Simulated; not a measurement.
# Cs2MnCl4: which magnetic order is lowest, part 2 of 2

Aim: find out whether Cs2MnCl4 carries moments, and which collinear order costs least.

Plane-wave spin-polarised DFT; first run at PBEsol with U = 4 eV on Mn d; each input names its own settings.

So far, largest site moment (μB): step 2 (order 1, typed as ferro +) 4.48; step 3 (run 2 (antiferro q=(0,0,1/2) +−)) 4.45.

## Step 4: Run 3 (antiferro q=(0,1/2,0) +−)

Level of this step: PBEsol with U = 4 eV on Mn d; plane-wave spin-polarised DFT, collinear, default PAW files, self-consistent single point.

A self-consistent run from these starting moments shows which magnetic state they lead to.

The shells start from the occupation matrices of the lowest run so far, in the hope that the orders share one orbital state.

The cell is doubled to 14 atoms to hold this order.

This run holds the same structure in another cell (b 9.240 → 18.480 Å, c 18.480 → 9.240 Å).

File input.yaml:

```yaml
crystal:
  lattice:
    - [-2.570092195, 2.570092195, 8.49526363]
    - [5.14018439, -5.14018439, 16.99052726]
    - [2.570092195, 2.570092195, -8.49526363]
  atoms:
    - { symbol: Cs, position: [0.35680237, 0.178401185, 0.0] }
    - { symbol: Cs, position: [0.35680237, 0.678401185, 0.0] }
    - { symbol: Cs, position: [0.64319763, 0.321598815, 0.0] }
    - { symbol: Cs, position: [0.64319763, 0.821598815, 0.0] }
    - { symbol: Mn, position: [0.0, 0.0, 0.0], spin: 4.5 }
    - { symbol: Mn, position: [0.0, 0.5, 0.0], spin: -4.5 }
    - { symbol: Cl, position: [0.14851581, 0.074257905, 0.0] }
    - { symbol: Cl, position: [0.14851581, 0.574257905, 0.0] }
    - { symbol: Cl, position: [0.85148419, 0.425742095, 0.0] }
    - { symbol: Cl, position: [0.85148419, 0.925742095, 0.0] }
    - { symbol: Cl, position: [0.5, 0.0, 0.5] }
    - { symbol: Cl, position: [0.5, 0.5, 0.5] }
    - { symbol: Cl, position: [0.0, 0.25, 0.5] }
    - { symbol: Cl, position: [0.0, 0.75, 0.5] }
magnetization:
  spin_polarized: true
kpoints:
  mp_grid: { grid: [6, 3, 6] }
hamiltonian:
  xc: pbesol
  hubbard:
    occupation_matrices:
      a2_more:
        matrix:
          - [0.9935, 0.0, 0.0, 0.0, 0.0]
          - [0.0, 0.998, 0.0, 0.0, 0.0]
          - [0.0, 0.0, 0.998, 0.0, 0.0]
          - [0.0, 0.0, 0.0, 0.993, 0.0]
          - [0.0, 0.0, 0.0, 0.0, 0.998]
      a2_less:
        matrix:
          - [0.1037, 0.0, 0.0, 0.0, 0.0]
          - [0.0, 0.0266, 0.0, 0.0, 0.0]
          - [0.0, 0.0, 0.0266, 0.0, 0.0]
          - [0.0, 0.0, 0.0, 0.0893, 0.0]
          - [0.0, 0.0, 0.0, 0.0, 0.0239]
    sites:
      - { site: 4, l: d, u_eff: 4.0, starting_ns: [{ spin: up, occupation_matrix: a2_more }, { spin: down, occupation_matrix: a2_less }] }
      - { site: 5, l: d, u_eff: 4.0, starting_ns: [{ spin: up, occupation_matrix: a2_less }, { spin: down, occupation_matrix: a2_more }] }
    projectors: ortho-atomic
scf:
  occupations: { method: fermi_dirac, width: 0.02 }
  lower_state_search: "off"
checkpoint:
  write: ground.run
  compress: false
  write_wavefunctions: false
  write_every: 100000
```

The run is started by

```
> dft run input.yaml --threads 4 --pin off --max-ram 15360MiB --backend cpu --events-out ev --progress --plain --runs-dir out
```

Numbers of over 12 decimals in the logs are rounded to 6 here.

Log:

```text
[...]
Crystal: 14 atoms, lattice volume = 448.915 Å³
Basis set: ecut = 420 eV, 8809 PW (Γ), FFT grids on a1+a3, a2+2a3, a3
Bands: 80, of which v1, the nominal top of the filled ones, is band 61 counted from 1 (60 counted from 0)
Symmetry: 4 space group operations
[...]
k-points: 34 of 108
[...]
Starting moments: Σ|m| = 9 μB on 2 of 14 sites
[...]
Free energy (F): -38588.473796 eV
[...]
Internal energy: -38588.473796 eV  (E = F + TS)
E sigma→0 (E₀):  -38588.473796 eV
Fermi energy:    5.097682 eV
[...]
--- Specified on-site occupations, and those of the state reported ---
  electrons in the specified blocks: 10.5012 specified, 10.4904 found
[...]
Occupation matrices written to <dir>
[key lines of the parts left out:]
SCF converged after 12 iterations
Magnetization: 0.0000 μB (61.0000 up, 61.0000 down)
```

It took 26 s on 4 threads of Arm Neoverse V1, shared host; peak memory 2.4 GiB; 1.7 min of CPU time.

Site moment by atom:

| atom | site moment (μB) |
| --- | --- |
| Cs1 | 0.00 |
| Cs2 | 0.00 |
| Cs3 | 0.00 |
| Cs4 | 0.00 |
| Mn5 | 4.47 |
| Mn6 | -4.47 |
| Cl7 | 0.02 |
| Cl8 | -0.02 |
| Cl9 | -0.02 |
| Cl10 | 0.02 |
| Cl11 | 0.03 |
| Cl12 | -0.03 |
| Cl13 | 0.00 |
| Cl14 | 0.00 |

The run ends antiferromagnetic, with moments up to 4.47 μB, 1.44 meV an atom below the first run in free energy.

## Step 5: Start 4: ferro +

An open shell under U can end in several orbital states, so this order is run again from the occupation matrices of the lowest run so far.

File input.yaml:

```yaml
crystal:
  lattice:
    - [-2.570092195, 2.570092195, 8.49526363]
    - [2.570092195, -2.570092195, 8.49526363]
    - [2.570092195, 2.570092195, -8.49526363]
  atoms:
    - { symbol: Cs, position: [0.35680237, 0.35680237, 0.0] }
    - { symbol: Cs, position: [0.64319763, 0.64319763, 0.0] }
    - { symbol: Mn, position: [0.0, 0.0, 0.0], spin: 4.5 }
    - { symbol: Cl, position: [0.14851581, 0.14851581, 0.0] }
    - { symbol: Cl, position: [0.85148419, 0.85148419, 0.0] }
    - { symbol: Cl, position: [0.5, 0.0, 0.5] }
    - { symbol: Cl, position: [0.0, 0.5, 0.5] }
magnetization:
  spin_polarized: true
kpoints:
  mp_grid: { grid: [6, 6, 6] }
hamiltonian:
  xc: pbesol
  hubbard:
    occupation_matrices:
      a2_more:
        matrix:
          - [0.9935, 0.0, 0.0, 0.0, 0.0]
          - [0.0, 0.998, 0.0, 0.0, 0.0]
          - [0.0, 0.0, 0.998, 0.0, 0.0]
          - [0.0, 0.0, 0.0, 0.993, 0.0]
          - [0.0, 0.0, 0.0, 0.0, 0.998]
      a2_less:
        matrix:
          - [0.1037, 0.0, 0.0, 0.0, 0.0]
          - [0.0, 0.0266, 0.0, 0.0, 0.0]
          - [0.0, 0.0, 0.0266, 0.0, 0.0]
          - [0.0, 0.0, 0.0, 0.0893, 0.0]
          - [0.0, 0.0, 0.0, 0.0, 0.0239]
    sites:
      - { site: 2, l: d, u_eff: 4.0, starting_ns: [{ spin: up, occupation_matrix: a2_more }, { spin: down, occupation_matrix: a2_less }] }
    projectors: ortho-atomic
scf:
  occupations: { method: fermi_dirac, width: 0.02 }
  lower_state_search: "off"
checkpoint:
  write: ground.run
  compress: false
  write_wavefunctions: false
  write_every: 100000
```

Log:

```text
[...]
Crystal: 7 atoms, lattice volume = 224.458 Å³
Basis set: ecut = 420 eV, 4413 PW (Γ), FFT grids on a1+a3, a2+a3, a3
Bands: 40, of which v1, the nominal top of the filled ones, is band 31 counted from 1 (30 counted from 0)
Symmetry: 16 space group operations
[...]
k-points: 30 of 216
[...]
Starting moments: Σ|m| = 4.5 μB on 1 of 7 sites
[...]
Free energy (F): -19294.226840 eV
[...]
Internal energy: -19294.226840 eV  (E = F + TS)
E sigma→0 (E₀):  -19294.226840 eV
Fermi energy:    5.115354 eV
[...]
--- Specified on-site occupations, and those of the state reported ---
  electrons in the specified blocks: 5.2506 specified, 5.2383 found
[...]
Occupation matrices written to <dir>
[key lines of the parts left out:]
SCF converged after 13 iterations
Magnetization: 5.0000 μB (33.0000 up, 28.0000 down)
```

The job ended after 14 s (4 threads; peak memory 0.92 GiB; 52 s of CPU time).

The run ends ferromagnetic, with moments up to 4.48 μB.

It ends on the same state as the earlier run of this order.

## Step 6: The states side by side

Lowest of the starts tried; no proof of the ground state. Ranking, by row:

| typed order | final state | order kept | energy over the lowest (meV an atom) | energy (meV a magnetic atom) | largest moment (μB) | net moment (μB a cell) | atoms |
| --- | --- | --- | --- | --- | --- | --- | --- |
| antiferro q=(0,0,1/2) +- | antiferromagnetic | yes | 0 | 0 | 4.455 | 0 | 14 |
| antiferro q=(0,1/2,0) +- | antiferromagnetic | yes | 1.185 | 8.298 | 4.467 | 0 | 14 |
| ferro + | ferromagnetic | yes | 2.622 | 18.36 | 4.482 | 5 | 7 |

## Step 7: Against a Heisenberg model

Couplings from a run on the lowest state (constrained moments), for some of the shells:

```
 pair  distance (Å)  mean J (meV)  range within the shell (meV)
Mn–Mn          5.14         -2.43                             0
Mn–Mn          7.27       -0.0697                             0
Mn–Mn          9.24      -0.00167                             0
Mn–Mn         10.28        0.0136                             0
```

With E = −Σ J e·e over ordered pairs, summed pair by pair out to 11.49 Å, the orders cost (meV a magnetic atom):

```
             typed order  self-consistent  from the couplings
antiferro q=(0,0,1/2) +-              0.0                 0.0
antiferro q=(0,1/2,0) +-              8.3                 9.2
                 ferro +             18.4                19.5
```

## Step 8: Summary of results

* lowest state found: antiferromagnetic (typed antiferro q=(0,0,1/2) +−)
* largest site moment in that state: 4.45 μB
* net moment a cell in that state: 0 μB
* next state: antiferromagnetic, 8.30 meV a magnetic atom higher

Of the runs that finished, the antiferromagnetic state from the start «antiferro q=(0,0,1/2) +−» lies lowest, with moments up to 4.45 μB, 8.3 meV a magnetic atom below the next, another antiferromagnetic state. The moments on Mn change by no more than 1 % between the orders, so they keep their size. The couplings rank the orders as the self-consistent runs do; the largest miss is 1.11 meV, on an order at 18.4 meV.

**Limits.** Only the starts of this study were tried; further patterns, canted and longer-period orders are not in the ranking. The cell is a computed entry of a database, at its computed volume; whether it is the phase that this substance takes at low temperature was not checked, so the results belong to this structure alone. The program's own search for lower states was off in the run that this rests on.

[Logs and program files are shortened in this print: banners, set-up blocks, solver, clock and traceback lines can be left out without a mark of their own.]

[Logs are printed without paths, hosts, clocks, repeated set-up lines and the standing remarks that a program may print on its own settings, such as how far it seeks lower states.]

[Hosts, paths, dates, database ids (printed as entryN), source tags and the programs' standing remarks are cut or masked in the printed files.]

[Where a cell is said to come from a database of computed structures, the database is the Materials Project.]
